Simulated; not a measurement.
# Charge state 0 of V_O in CaO (Fm-3m)

How does the lattice of CaO (Fm-3m) respond to V_O at charge 0, and which states lie at the filling edge? The model is a cell of 36 host atoms with 1 O taken out.

Method: plane-wave PAW DFT, r2SCAN; relaxation and single points of a defect supercell.

### 1. Set-up

The cell holds 35 atoms: 18 Ca and 17 O. Its edges and angles: a = 6.782 Å, b = 10.173 Å, c = 10.173 Å, α = 60.0°, β = 60.0°, γ = 60.0°. It derives from CaO (space group Fm-3m). Nearest the centre at fractional (0.250, 0.500, 0.500): Ca16 at 2.40 Å, Ca32 at 2.40 Å, Ca28 at 2.40 Å, Ca10 at 2.40 Å, Ca14 at 2.40 Å, Ca26 at 2.40 Å, O27 at 3.39 Å, O8 at 3.39 Å.

Coordinates:

```xyz
35
Lattice="0.0000 4.7954 4.7954 7.1931 0.0000 7.1931 7.1931 7.1931 0.0000" Properties=species:S:1:pos:R:3 pbc="T T T"
Ca    0.0000    0.0000    0.0000
O     2.3977    2.3977    2.3977
Ca    2.3977    2.3977    0.0000
O     4.7954    4.7954    2.3977
Ca    4.7954    4.7954    0.0000
O     7.1931    7.1931    2.3977
Ca    2.3977    0.0000    2.3977
O     4.7954    2.3977    4.7954
Ca    4.7954    2.3977    2.3977
Ca    7.1931    4.7954    2.3977
O     9.5908    7.1931    4.7954
Ca    4.7954    0.0000    4.7954
O     7.1931    2.3977    7.1931
Ca    7.1931    2.3977    4.7954
O     9.5908    4.7954    7.1931
Ca    9.5908    4.7954    4.7954
O    11.9885    7.1931    7.1931
Ca    0.0000    2.3977    2.3977
O     2.3977    4.7954    4.7954
Ca    2.3977    4.7954    2.3977
O     4.7954    7.1931    4.7954
Ca    4.7954    7.1931    2.3977
O     7.1931    9.5908    4.7954
Ca    2.3977    2.3977    4.7954
O     4.7954    4.7954    7.1931
Ca    4.7954    4.7954    4.7954
O     7.1931    7.1931    7.1931
Ca    7.1931    7.1931    4.7954
O     9.5908    9.5908    7.1931
Ca    4.7954    2.3977    7.1931
O     7.1931    4.7954    9.5908
Ca    7.1931    4.7954    7.1931
O     9.5908    7.1931    9.5908
Ca    9.5908    7.1931    7.1931
O    11.9885    9.5908    9.5908
```

Screening for the image-charge correction: ε∞ = 3.85, ε0 = 16.67, computed on the host (DFPT, PBEsol, on the r2SCAN cell), and a cell off the functional's own equilibrium shifts the ionic part.

The cell's shortest repeat is 6.8 Å.

### 2. Relaxing the atoms, r2SCAN

Each atom starts 0.05 Å or so off its site in a random direction: a symmetric start keeps its symmetry, and would miss off-centre moves and Jahn–Teller distortions. Forces are taken at one point at (¼, ¼, ¼).

q0.relax/input.yaml

```yaml
crystal:
  lattice:
    - [0.0, 2.39769239, 2.39769239]
    - [2.39769239, 0.0, 2.39769239]
    - [2.39769239, 2.39769239, 0.0]
  atoms:
    - { symbol: Ca, position: [0.0, 0.0, 0.0] }
    - { symbol: O, position: [0.5, 0.5, 0.5] }
  supercell: [2, 3, 3]
  defects: [{ vacancy: 9 }]
basis:
  ecutwfc: 500
  xc_grid: 2
hamiltonian:
  xc: r2scan
  pseudopotentials: { kind: paw, paw: { folder: soft_1 } }
kpoints:
  mp_grid: { grid: [1, 1, 1], shift: [0.25, 0.25, 0.25] }
scf:
  occupations: { method: fixed }
  max_iter: 60
output:
  forces: true
  charged_corrections: { epsilon: 3.85, static_epsilon: 16.67 }
relax:
  f_tol: 0.02
  max_steps: 80
  random_displacement: { amplitude: 0.05, seed: 8151 }
checkpoint:
  write: "../q0.relax.run"
  compress: false
  write_wavefunctions: true
  write_every: 100000
```

On the command line:

```sh
> dft run input.yaml --threads 4 --pin off --max-ram 7536MiB --backend cpu --events-out ev --progress --plain --runs-dir out
```

Numbers of over 12 decimals in the logs are rounded to 6 here.

The program printed:

```text
[... repeated set-up lines and file paths are left out, and long positions are rounded to six places ...]
Engine: dft, aarch64-unknown-linux-gnu
Pseudopotentials: kind: paw
Pseudopotential: Ca, paw, valence charge 10, recommended cutoff 500 eV (meta_gga), soft_1/Ca.paw
Pseudopotential: O, paw, valence charge 6, recommended cutoff 500 eV (meta_gga), soft_1/O.paw
Functional definition: r2SCAN
  parameter k0 = 0.174
  parameter k1 = 0.065
  parameter a1 = 4.9479
  exchange = r2scan_x(k0 = k0, k1 = k1, a1 = a1)
  correlation = r2scan_c
Crystal: 35 atoms, lattice volume = 496.230 Å³
Basis set: ecut = 500 eV, 12597 PW (Γ), exchange–correlation on 100×150×150 points (8 copies of the dense FFT grid, shifted against one another)
Bands: 176, of which v1, the nominal top of the filled ones, is band 141 counted from 1 (140 counted from 0)
Symmetry: 1 space group operations
k-points: 1
Non-local potential: Ca, projectors of the file, l = 0: 3, l = 1: 2, l = 2: 2
Non-local potential: O, projectors of the file, l = 0: 2, l = 1: 2, l = 2: 1
PAW form: soft (Blöchl's): semilocal exchange-correlation on the pseudo side does not see the compensation charge
PAW frozen core: Ca, regenerated for the run's functional (the file was generated under x = pbe(κ = 0.804, μ = 0.219515), c = pbe(β = 0.066725))
PAW frozen core: O, regenerated for the run's functional (the file was generated under x = pbe(κ = 0.804, μ = 0.219515), c = pbe(β = 0.066725))
PAW one-centre angular grid: Ca, 302 points (default); XC on 160 Gauss nodes
PAW one-centre angular grid: O, 302 points (default); XC on 160 Gauss nodes
Initial density: superposition of atomic densities (chi_scale 0.1, normalization cell, long waves kept (reshape's long-wave potential 0.35 eV rms))
Initial wavefunctions: pseudopotential atomic-orbital guess
Functional: x = r2scan, c = r2scan; τ floored in thin density (d = 2e-4 eV/Å³)
SCF iter   1: F=—  HF=-42524.633133 eV  |F-HF|=—  |Δ(HF+E_count)|=         —  Δρ=9.33e-2  dr2=4.23e1  dr2_τ=8.48e-1  ethr=3.10e-3  ⟨swp⟩=5.0  Hψ=557  notcnv=0  defer=30
preconditioner: auto → Resta (q_TF=auto, 2.483 Å⁻¹)  ε∞=3.1  [insulator: Δε(μ)=2.324 eV  Ē_g=17.927 eV  n_scr=122 (ndim 8)  ℏωp=26.1 eV  f_vac=0.000  ε∞_Penn≈3.1]
SCF iter   2: F=—  HF=-42519.831799 eV  |F-HF|=—  |Δ(HF+E_count)|=    4.80e0  Δρ=3.97e-2  dr2=8.45e0  dr2_τ=1.41e0  ethr=3.10e-3  ⟨swp⟩=3.0  Hψ=345  notcnv=0  defer=29
SCF iter   3: F=—  HF=-42519.294539 eV  |F-HF|=—  |Δ(HF+E_count)|=   5.37e-1  Δρ=1.80e-2  dr2=1.84e0  dr2_τ=1.02e-1  ethr=3.00e-3  ⟨swp⟩=2.0  Hψ=238  notcnv=0  defer=29
SCF iter   4: F=—  HF=-42519.959517 eV  |F-HF|=—  |Δ(HF+E_count)|=   6.65e-1  Δρ=4.55e-3  dr2=8.49e-2  dr2_τ=7.87e-3  ethr=6.54e-4  ⟨swp⟩=2.0  Hψ=320  notcnv=0  defer=29
SCF iter   5: F=—  HF=-42519.986421 eV  |F-HF|=—  |Δ(HF+E_count)|=   2.69e-2  Δρ=1.60e-3  dr2=9.98e-3  dr2_τ=1.27e-3  ethr=3.01e-5  ⟨swp⟩=3.0  Hψ=221  notcnv=0  defer=33
SCF iter   6: F=—  HF=-42519.985604 eV  |F-HF|=—  |Δ(HF+E_count)|=   8.17e-4  Δρ=6.10e-4  dr2=1.39e-3  dr2_τ=2.03e-4  ethr=3.54e-6  ⟨swp⟩=2.0  Hψ=259  notcnv=0  defer=33
SCF iter   7: F=—  HF=-42519.985799 eV  |F-HF|=—  |Δ(HF+E_count)|=   1.95e-4  Δρ=1.40e-4  dr2=6.74e-5  dr2_τ=8.24e-6  ethr=4.92e-7  ⟨swp⟩=2.0  Hψ=217  notcnv=0  defer=33
SCF iter   8: F=-42519.985846 eV  HF=-42519.985846 eV  |F-HF|=5.80e-7  |Δ(HF+E_count)|=   4.76e-5  Δρ=3.04e-5  dr2=3.69e-6  dr2_τ=3.75e-7  ethr=3.55e-9  ⟨swp⟩=5.0  Hψ=572  notcnv=0
SCF 1 converged in 8 iterations: F = -42519.985846 eV  dr2 = 3.69e-6
  greatest PAW one-centre occupation: 0.995 electrons in one spin orbital (limit 2), on the Ca atom at site 15 (counted from 0), in its partial waves of l = 0
relax step   1: F+E_penalty+E_count = -42519.98584564 eV  Δ(F+E_penalty+E_count) = +0.000e0 eV  max|allowed force component| = 9.606e-1 eV/Å  Δτ_max = 0.0000 Å  (8 SCF iters, dr2 threshold 1.00e-5 eV, accepted)
[... the SCF cycles and remarks between the steps are left out from here to the last step ...]
relax step   2: F+E_penalty+E_count = -42519.99920819 eV  Δ(F+E_penalty+E_count) = -1.336e-2 eV  max|allowed force component| = 1.253e0 eV/Å  Δτ_max = 0.1993 Å  (6 SCF iters, dr2 threshold 5.77e-5 eV, accepted)
relax step   3: F+E_penalty+E_count = -42520.44692208 eV  Δ(F+E_penalty+E_count) = -4.477e-1 eV  max|allowed force component| = 3.138e-2 eV/Å  Δτ_max = 0.1065 Å  (6 SCF iters, dr2 threshold 9.81e-5 eV, accepted)
relax step   4: F+E_penalty+E_count = -42520.44692508 eV  Δ(F+E_penalty+E_count) = -3.001e-6 eV  max|allowed force component| = 3.140e-2 eV/Å  Δτ_max = 0.0000 Å  (4 SCF iters, accepted)
SCF iter   1: F=—  HF=-42520.446528 eV  |F-HF|=—  |Δ(HF+E_count)|=         —  Δρ=3.27e-4  dr2=3.53e-4  dr2_τ=6.86e-3  ethr=3.05e-6  ⟨swp⟩=5.0  Hψ=315  notcnv=0  defer=33
SCF iter   2: F=—  HF=-42520.447482 eV  |F-HF|=—  |Δ(HF+E_count)|=   9.54e-4  Δρ=1.49e-4  dr2=8.82e-5  dr2_τ=9.59e-6  ethr=1.25e-7  ⟨swp⟩=2.0  Hψ=331  notcnv=0  defer=33
SCF iter   3: F=—  HF=-42520.447513 eV  |F-HF|=—  |Δ(HF+E_count)|=   3.11e-5  Δρ=6.09e-5  dr2=1.32e-5  dr2_τ=2.53e-6  ethr=3.13e-8  ⟨swp⟩=2.0  Hψ=270  notcnv=0  defer=30
SCF iter   4: F=—  HF=-42520.447514 eV  |F-HF|=—  |Δ(HF+E_count)|=   1.22e-6  Δρ=2.09e-5  dr2=1.36e-6  dr2_τ=3.09e-7  ethr=4.67e-9  ⟨swp⟩=2.0  Hψ=216  notcnv=0  defer=30
SCF iter   5: F=—  HF=-42520.447515 eV  |F-HF|=—  |Δ(HF+E_count)|=   7.74e-7  Δρ=6.47e-6  dr2=1.54e-7  dr2_τ=3.15e-8  ethr=4.84e-10  ⟨swp⟩=3.0  Hψ=288  notcnv=0  defer=30
SCF iter   6: F=-42520.447515 eV  HF=-42520.447515 eV  |F-HF|=7.92e-9  |Δ(HF+E_count)|=   7.94e-8  Δρ=1.80e-6  dr2=8.18e-9  dr2_τ=1.30e-9  ethr=3.55e-11  ⟨swp⟩=4.0  Hψ=464  notcnv=0
SCF 5 converged in 6 iterations: F = -42520.447515 eV  dr2 = 8.18e-9
relax step   5: F+E_penalty+E_count = -42520.44751470 eV  Δ(F+E_penalty+E_count) = -5.896e-4 eV  max|allowed force component| = 2.014e-3 eV/Å  Δτ_max = 0.0054 Å  (6 SCF iters, accepted)
NSCF: frozen V_eff on 1 k-points
the band table was solved once a step of the walk had ended and its energy, with any forces and stress, was formed, with the checks that follow a solve (862 applications of the Hamiltonian). They found nothing against the state; [...]
iter 1 solved again at ethr=2.90e-12 eV; its pass at ethr=3.10e-3 eV (dr2=8.19e-9 eV) is discarded
SCF iter   1: F=—  HF=-42520.447515 eV  |F-HF|=—  |Δ(HF+E_count)|=         —  Δρ=1.80e-6  dr2=8.18e-9  dr2_τ=1.30e-9  ethr=2.90e-12  ⟨swp⟩=1.0  Hψ=491  notcnv=0
SCF iter   2: F=-42520.447515 eV  HF=-42520.447515 eV  |F-HF|=3.19e-9  |Δ(HF+E_count)|=   5.65e-9  Δρ=1.06e-6  dr2=3.14e-9  dr2_τ=4.89e-10  ethr=2.90e-12  ⟨swp⟩=2.0  Hψ=321  notcnv=0
SCF 6 converged in 2 iterations: F = -42520.447515 eV  dr2 = 3.14e-9
NSCF: frozen V_eff on 1 k-points
the band table was solved once a step of the walk had ended and its energy, with any forces and stress, was formed, with the checks that follow a solve (622 applications of the Hamiltonian). They found nothing against the state; [...]
SCF converged after 2 iterations
Free energy (F): -42520.447515 eV
Harris-Foulkes:  -42520.447515 eV  (|F-HF|=3.19e-9)
Internal energy: -42520.447515 eV  (E = F + TS)
E sigma→0 (E₀):  -42520.447515 eV
Fermi energy:    10.447940 eV
--- Per-component energies (eV) ---
  E_band       = -2076.934717
  E_kinetic    = 7512.534198
  E_local      = -16200.651218  (includes V_loc(G=0)·N_el)
  E_nonlocal   = 2492.787213
  E_hartree    = 5426.769942
  E_xc         = -3530.468543
  E_vxc        = -5025.543130  (∫ρ·V_xc dr)
  E_paw        = -18480.397449  (= ΣΔE_a)
  E_vpaw       = -2017.623905  (= ΣTr[D̂ρ^β])
  E_aug_tail   = 0.004542  (compensation charges beyond the density's cutoff)
  E_vtau       = 308.017723  (kinetic-family band-sum trace: ∫τ·v_τ [+ j·A + Jᵃ·Aᵃ] dr)
  E_ewald      = -19736.511220
  E_core_change = -4.514979  (= ΣΔE_core)
  E_smearing   = -0.000000  (= −TS)
  E_closure    = -0.000000  (closes the sum)
  Σ components = -42520.447515   (vs F -42520.447515, Δ=0.00e0)
--- Forces (eV/Å), atoms counted from 1 ---
  atom   1  Ca    -0.00107635    -0.00174506    -0.00042661
  atom   2  O     -0.00034819    -0.00121416     0.00008645
  atom   3  Ca    -0.00118924    -0.00128823     0.00131029
  atom   4  O     -0.00039535    -0.00161925     0.00058825
  atom   5  Ca    -0.00177323    -0.00057198     0.00114650
  atom   6  O     -0.00075948     0.00004016    -0.00035078
  atom   7  Ca    -0.00098314    -0.00146818    -0.00082017
  atom   8  O     -0.00121820    -0.00006695    -0.00005906
  atom   9  Ca    -0.00143831     0.00084157     0.00146992
  atom  10  Ca    -0.00008561    -0.00147768     0.00003168
  atom  11  O     -0.00020039    -0.00141835    -0.00023203
  atom  12  Ca    -0.00016306    -0.00138179     0.00064997
  atom  13  O     -0.00034681    -0.00135153     0.00191479
  atom  14  Ca    -0.00109644    -0.00036413     0.00020275
  atom  15  O     -0.00030364    -0.00070701    -0.00054333
  atom  16  Ca    -0.00133305    -0.00098537     0.00008171
  atom  17  O     -0.00152263    -0.00102413     0.00101660
  atom  18  Ca    -0.00108415    -0.00133256     0.00072147
  atom  19  O     -0.00084457    -0.00089982     0.00130840
  atom  20  Ca    -0.00013116    -0.00195547     0.00058924
  atom  21  O     -0.00040410     0.00035630    -0.00102281
  atom  22  Ca    -0.00144936    -0.00123098     0.00004466
  atom  23  O      0.00058396    -0.00189587     0.00097202
  atom  24  Ca    -0.00059474    -0.00084126     0.00059209
  atom  25  O     -0.00076353    -0.00182289     0.00088650
  atom  26  Ca    -0.00108346    -0.00129126     0.00185944
  atom  27  O     -0.00062315    -0.00170007     0.00032343
  atom  28  Ca    -0.00077484    -0.00201246     0.00053299
  atom  29  O     -0.00010749    -0.00195508    -0.00126279
  atom  30  Ca    -0.00080935    -0.00196641     0.00061141
  atom  31  O     -0.00016499    -0.00037519    -0.00042067
  atom  32  Ca    -0.00278879    -0.00080852    -0.00082893
  atom  33  O     -0.00097972    -0.00200094     0.00116303
  atom  34  Ca    -0.00059068    -0.00198308     0.00033354
  atom  35  O     -0.00029249    -0.00205094    -0.00051856
  max |Σ_I F_I| component: 4.16e-2 eV/Å
--- Band table (eV) ---
  k-point 0: bands = ["-31.7420", "-31.6840", "-31.6813", "-31.6712", [... 168 left out ...] "15.5338", "15.5621", "15.7066", "15.7470"]
--- Relaxed structure (5 steps of the walk, 5 accepted, 0 SCFs on fresh bases) ---
  F+E_penalty+E_count = -42520.44751470 eV   max|allowed force component| = 2.014e-3 eV/Å
  atoms:
    - { symbol: Ca, position: [0.000656, 8.73261787696744e-5, -0.000815] }
    - { symbol: O, position: [0.250033, 0.166905, 0.166004] }
    - { symbol: Ca, position: [0.001447, -0.001138, 0.332988] }
    - { symbol: O, position: [0.249942, 0.166026, 0.499518] }
    - { symbol: Ca, position: [0.001539, -0.000808, 0.665874] }
    - { symbol: O, position: [0.249955, 0.166252, 0.833308] }
    - { symbol: Ca, position: [0.001493, 0.333890, -0.002053] }
    - { symbol: O, position: [0.249911, 0.500424, 0.165131] }
    - { symbol: Ca, position: [-0.000888, 0.333953, 0.333016] }
    - { symbol: Ca, position: [-0.005216, 0.330191, 0.669598] }
    - { symbol: O, position: [0.250001, 0.500038, 0.833508] }
    - { symbol: Ca, position: [0.001555, 0.666772, -0.001715] }
    - { symbol: O, position: [0.249925, 0.834199, 0.165362] }
    - { symbol: Ca, position: [-0.005247, 0.670502, 0.329312] }
    - { symbol: O, position: [0.249972, 0.834426, 0.499133] }
    - { symbol: Ca, position: [-0.006939, 0.670930, 0.670036] }
    - { symbol: O, position: [0.249863, 0.833542, 0.832659] }
    - { symbol: Ca, position: [0.499246, 0.000357, -0.000516] }
    - { symbol: O, position: [0.750871, 0.166185, 0.165299] }
    - { symbol: Ca, position: [0.498354, 0.001257, 0.332789] }
    - { symbol: O, position: [0.751685, 0.165786, 0.499295] }
    - { symbol: Ca, position: [0.498404, 0.001603, 0.665691] }
    - { symbol: O, position: [0.749991, 0.165701, 0.833821] }
    - { symbol: Ca, position: [0.498347, 0.333673, 0.000370] }
    - { symbol: O, position: [0.751679, 0.500214, 0.164875] }
    - { symbol: Ca, position: [0.506776, 0.329528, 0.328655] }
    - { symbol: O, position: [0.749961, 0.500219, 0.499343] }
    - { symbol: Ca, position: [0.505186, 0.329928, 0.669375] }
    - { symbol: O, position: [0.748254, 0.500229, 0.833791] }
    - { symbol: Ca, position: [0.498408, 0.666562, 0.000721] }
    - { symbol: O, position: [0.749957, 0.834705, 0.164844] }
    - { symbol: Ca, position: [0.505107, 0.670280, 0.329071] }
    - { symbol: O, position: [0.748202, 0.834677, 0.499374] }
    - { symbol: Ca, position: [0.500738, 0.666516, 0.665635] }
    - { symbol: O, position: [0.749019, 0.834265, 0.833371] }
```

It took 43 s on 4 threads of Arm Neoverse V1, shared host; peak memory 1.1 GiB; 2.7 min of CPU time.

The steps of the relaxation:

| step | energy less that of the first step (eV) | largest force component (eV/Å) |
| --- | --- | --- |
| 1 | 0.0000 | 0.9606 |
| 2 | -0.0134 | 1.2530 |
| 3 | -0.4611 | 0.0314 |
| 4 | -0.4611 | 0.0314 |
| 5 | -0.4617 | 0.0020 |

The atoms that moved most (Å, from the sites as typed, ahead of the random displacement, the mean shift of all atoms taken out):

| atom | dx | dy | dz | length |
| --- | --- | --- | --- | --- |
| Ca16 | 0.058 | -0.004 | -0.004 | 0.058 |
| Ca26 | -0.058 | 0.004 | 0.004 | 0.058 |
| Ca28 | -0.002 | 0.049 | -0.001 | 0.049 |
| Ca32 | -0.001 | -0.001 | 0.049 | 0.049 |
| Ca14 | 0.002 | -0.049 | 0.001 | 0.049 |
| Ca10 | 0.002 | 0.001 | -0.049 | 0.049 |
| Ca7 | -0.008 | -0.003 | 0.010 | 0.013 |
| Ca30 | 0.008 | 0.003 | -0.010 | 0.013 |

Final coordinates:

```xyz
35
Lattice="0.0000 4.7954 4.7954 7.1931 0.0000 7.1931 7.1931 7.1931 0.0000" Properties=species:S:1:pos:R:3 pbc="T T T"
Ca   -0.0052   -0.0027    0.0038
O     2.3946    2.3931    2.3996
Ca    2.3870    2.4021   -0.0012
O     4.7873    4.7916    2.3928
Ca    4.7839    4.7971    0.0016
O     7.1899    7.1927    2.3945
Ca    2.3869   -0.0076    2.4089
O     4.7874    2.3862    4.7980
Ca    4.7976    2.3912    2.3979
Ca    7.1916    4.7915    2.3501
O     9.5923    7.1943    4.7957
Ca    4.7838   -0.0049    4.8036
O     7.1899    2.3880    7.1989
Ca    7.1917    2.3436    4.7978
O     9.5924    4.7890    7.2008
Ca    9.6457    4.7863    4.7928
O    11.9851    7.1876    7.1939
Ca   -0.0011    2.3904    2.3966
O     2.3844    4.7897    4.7961
Ca    2.4028    4.7836    2.3988
O     4.7840    7.1961    4.7971
Ca    4.7999    7.1784    2.4016
O     7.1896    9.5942    4.7884
Ca    2.4028    2.3924    4.7899
O     4.7840    4.7905    7.2027
Ca    4.7344    4.7942    4.8005
O     7.1899    7.1882    7.1945
Ca    7.1881    7.2374    4.7958
O     9.5957    9.5857    7.1863
Ca    4.7998    2.3952    7.1847
O     7.1898    4.7821    9.6004
Ca    7.1884    4.7892    7.2436
O     9.5959    7.1800    9.5918
Ca    9.5823    7.1892    7.1955
O    11.9954    9.5863    9.5928
```

The largest force component ends at 0.0020 eV/Å, within the tolerance of 0.02 eV/Å. The energy fell by 0.46 eV, counted from the randomly displaced start.

The atoms nearest to the centre after the run:

| atom | distance (Å) |
| --- | --- |
| Ca28 | 2.442 |
| Ca10 | 2.445 |
| Ca32 | 2.448 |
| Ca14 | 2.452 |
| Ca16 | 2.453 |
| Ca26 | 2.459 |
| O27 | 3.388 |
| O11 | 3.393 |
| O6 | 3.393 |
| O15 | 3.397 |
| O29 | 3.399 |
| O4 | 3.400 |
| O21 | 3.401 |
| O13 | 3.402 |
| O33 | 3.404 |
| O8 | 3.405 |

(Continued in part 2 of 2.)

[Logs are printed without paths, hosts, clocks, repeated set-up lines and the standing remarks that a program may print on its own settings, such as how far it seeks lower states.]

[Hosts, paths, dates, database ids (printed as entryN), source tags and the programs' standing remarks are cut or masked in the printed files.]

[A defect's name tells the site on which it was built; relaxed atoms can leave that site.]

[For some hosts the program warned that the k-mesh of the response run may be too coarse for force constants and the static dielectric constant; such warnings are not shown here.]
